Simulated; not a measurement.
**CaSnO3 (R-3): converging the G0W0 gap**

Aim: see how the G0W0 gap of CaSnO3 (R-3) on LDA moves with empty bands and screening cutoff, and what each rung costs.

Main program and level: unnamed code; G0W0 on LDA, plane waves, PAW.

Most raw output is cut from this account.

## Step 1: Set-up

It takes space group R-3 (No. 148, trigonal). Conventional cell: a = 5.487 Å, b = 5.487 Å, c = 15.287 Å, α = 90.00°, β = 90.00°, γ = 120.00°. Nearest to Ca lie 6 O at 2.29 to 2.57 Å. Nearest to Sn lie 6 O at 2.01 to 2.06 Å. Nearest to O lie 2 Sn at 2.01 to 2.06 Å and 2 Ca at 2.29 to 2.57 Å. Farther neighbours and most contacts between anions are not listed.

The cell and positions come from the Crystallography Open Database and are kept as given unless a step says otherwise.

## Step 2: 396 empty bands, screening to 120 eV

G0W0 replaces the xc potential by the self-energy, built once from these orbitals. Only a window of levels is corrected, while the sums run over the empty bands that the input names. This step takes hard PAW files.

File input.yaml:

```yaml
crystal:
  lattice:
    - [2.7435189152, 1.5839713842, 5.0955018022]
    - [-2.7435189152, 1.5839713842, 5.0955018022]
    - [0.0, -3.1679427685, 5.0955018022]
  atoms:
    - { symbol: Ca, position: [0.633, 0.633, 0.633] }
    - { symbol: Ca, position: [0.367, 0.367, 0.367] }
    - { symbol: Sn, position: [0.8447, 0.8447, 0.8447] }
    - { symbol: Sn, position: [0.1553, 0.1553, 0.1553] }
    - { symbol: O, position: [0.8, 0.04, 0.447] }
    - { symbol: O, position: [0.04, 0.447, 0.8] }
    - { symbol: O, position: [0.447, 0.8, 0.04] }
    - { symbol: O, position: [0.2, 0.96, 0.553] }
    - { symbol: O, position: [0.96, 0.553, 0.2] }
    - { symbol: O, position: [0.553, 0.2, 0.96] }
kpoints:
  mp_grid: { grid: [4, 4, 4] }
hamiltonian:
  xc: lda
  pseudopotentials: { kind: paw, source: dft }
scf:
  occupations: { method: fixed }
gw:
  n_empty_bands: 396
  ecut_chi: 120
  qp_bands: [v2, c2]
  qp_kpoints: band_edges
  screening: { model: contour_deformation }
```

Started as:

```bash
dft run input.yaml --threads 3 --pin off --max-ram 64512MiB --backend cuda --events-out ev --progress --plain --runs-dir out --devices 1 --max-vram 24GiB  # rebuilt from the run's record
```

It took 53 s on 1 × NVIDIA H100 80GB HBM3 (shared by 3 runs) with 3 threads of AMD EPYC 7R13 (Zen 3), shared host; peak memory 2.6 GiB.

Numbers from this step:

* bands summed: 446
* RPA ε∞ on this mesh (eigenvalues): 3.413, 3.802, 3.802
* plane waves in the screening matrix: 399
* q-points in the mesh: 64
* G0W0 gap on the mesh: 5.094 eV
* k of the valence top: 0, 0.25, 0.25
* k of the conduction bottom: 0, 0, 0
* starting gap on the mesh: 3.271 eV
* Z at the valence top: 0.7622
* Z at the conduction bottom: 0.8294
* least direct G0W0 gap on the computed points: 5.410 eV

The gap on the mesh goes from 3.27 eV to 5.09 eV, a correction of +1.82 eV. Between the two edge states, bare exchange in place of the xc potential would open the gap by 9.77 eV, and correlation takes back 7.96 eV.

## Step 3: 853 empty bands, screening to 200 eV

Bands and screening cutoff are moved together, since each hides the error of the other.

input.yaml, as its differences from that of step 2:

```diff
@@ -24,4 +24,4 @@
 gw:
-  n_empty_bands: 396
-  ecut_chi: 120
+  n_empty_bands: 853
+  ecut_chi: 200
   qp_bands: [v2, c2]
```

Run time: 2.1 min. Hardware: 1 × NVIDIA H100 80GB HBM3 (shared by 3 runs) with 3 threads; peak memory 5.1 GiB.

Numbers from this step:

```yaml
bands_summed: 903
rpa_eps_infinity_on_this_mesh_eigenvalues: 3.399, 3.781, 3.781
plane_waves_in_the_screening_matrix: 851
q_points_in_the_mesh: 64
g0w0_gap_on_the_mesh: 5.238 eV
k_of_the_valence_top: 0, 0.25, 0.25
k_of_the_conduction_bottom: 0, 0, 0
starting_gap_on_the_mesh: 3.271 eV
z_at_the_valence_top: 0.7585
z_at_the_conduction_bottom: 0.8269
least_direct_g0w0_gap_on_the_computed_points: 5.544 eV
```

Against the run with 4×4×4 mesh, 396 empty bands, screening to 120 eV, hard PAW files, the gap moves by +0.14 eV.

## Step 4: 1567 empty bands, screening to 300 eV

input.yaml, as its differences from that of step 3:

```diff
@@ -24,4 +24,4 @@
 gw:
-  n_empty_bands: 853
-  ecut_chi: 200
+  n_empty_bands: 1567
+  ecut_chi: 300
   qp_bands: [v2, c2]
```

The job ended after 5 min (1 × NVIDIA H100 80GB HBM3 (shared by 3 runs) with 3 threads; peak memory 11 GiB; 9.9 min of CPU time).

Numbers from this step:

| Item | Value |
| --- | --- |
| bands summed | 1617 |
| RPA ε∞ on this mesh (eigenvalues) | 3.393, 3.773, 3.773 |
| plane waves in the screening matrix | 1581 |
| G0W0 gap on the mesh | 5.308 eV |
| k of the valence top | 0, 0.25, 0.25 |
| k of the conduction bottom | 0, 0, 0 |
| starting gap on the mesh | 3.271 eV |
| least direct G0W0 gap on the computed points | 5.606 eV |

Against the run with 4×4×4 mesh, 853 empty bands, screening to 200 eV, hard PAW files, the gap moves by +0.07 eV.

## Step 5: Convergence and cost

Times are wall times on 1 × NVIDIA H100 80GB HBM3 (shared by 3 runs) with 3 threads of AMD EPYC 7R13 (Zen 3), shared host, good to a factor of about two.

```csv
mesh,files,frequency,bands summed,cutoff (eV),start (eV),G0W0 (eV),time,host memory (GiB)
4×4×4,hard PAW,contour deformation,446,120,3.271,5.094,53 s,2.6
4×4×4,hard PAW,contour deformation,903,200,3.271,5.238,2.1 min,5.1
4×4×4,hard PAW,contour deformation,1617,300,3.271,5.308,5 min,11
```

The parts of the quasiparticle energy at the two band edges (eV; QP = start + Σx + Σc − Vxc):

```csv
run,edge,start,Σx,Σc,Vxc,Z,QP
446 bands,valence top,8.21,-26.34,4.49,-21.14,0.76,7.50
446 bands,conduction bottom,11.50,-11.43,-3.47,-16.00,0.83,12.60
903 bands,valence top,8.21,-26.34,4.20,-21.14,0.76,7.21
903 bands,conduction bottom,11.50,-11.43,-3.62,-16.00,0.83,12.45
1617 bands,valence top,8.21,-26.34,4.01,-21.14,0.76,7.02
1617 bands,conduction bottom,11.50,-11.43,-3.74,-16.00,0.83,12.33
```

## Step 6: Results

```json
{
 "446 bands, 120 eV": "5.094 eV",
 "903 bands, 200 eV": "5.238 eV",
 "1617 bands, 300 eV": "5.308 eV",
 "estimated limit in bands and cutoff": "5.40 eV",
 "mesh and start": "4×4×4, LDA"
}
```

A line in one over the bands through the two highest rungs gives 5.40 eV, +0.09 eV from the top rung; the pair below gives 5.38 eV, in fair agreement. The rungs stand 0.30 eV (446 bands), 0.16 eV (903 bands) and 0.09 eV (1617 bands) from it. From 446 to 1617 bands the gap moves by +0.21 eV while the time grows 5.8-fold. Σc changes by −0.48 eV at the valence top and −0.26 eV at the conduction bottom, so both edges matter. The cheapest rung within 0.1 eV of this estimate is that with 1617 bands (5 min). Gaps are over the mesh's points; an edge off the mesh would be missed. The many-body steps are scalar-relativistic: spin-orbit coupling is not in them.

[Paths, hosts, dates, memory and timing lines, banners, echoed tables and standing remarks are left out of the program output.]

[Logs are printed without paths, hosts, clocks, repeated set-up lines and the standing remarks that a program may print on its own settings, such as how far it seeks lower states.]

[Runs of the session that timed out or met a known fault of the program may be left out.]

[Cells called generated may have been cut or substituted from an entry of the Crystallography Open Database or the Materials Project.]

[Hosts, paths, dates, database ids (printed as entryN), source tags and the programs' standing remarks are cut or masked in the printed files.]
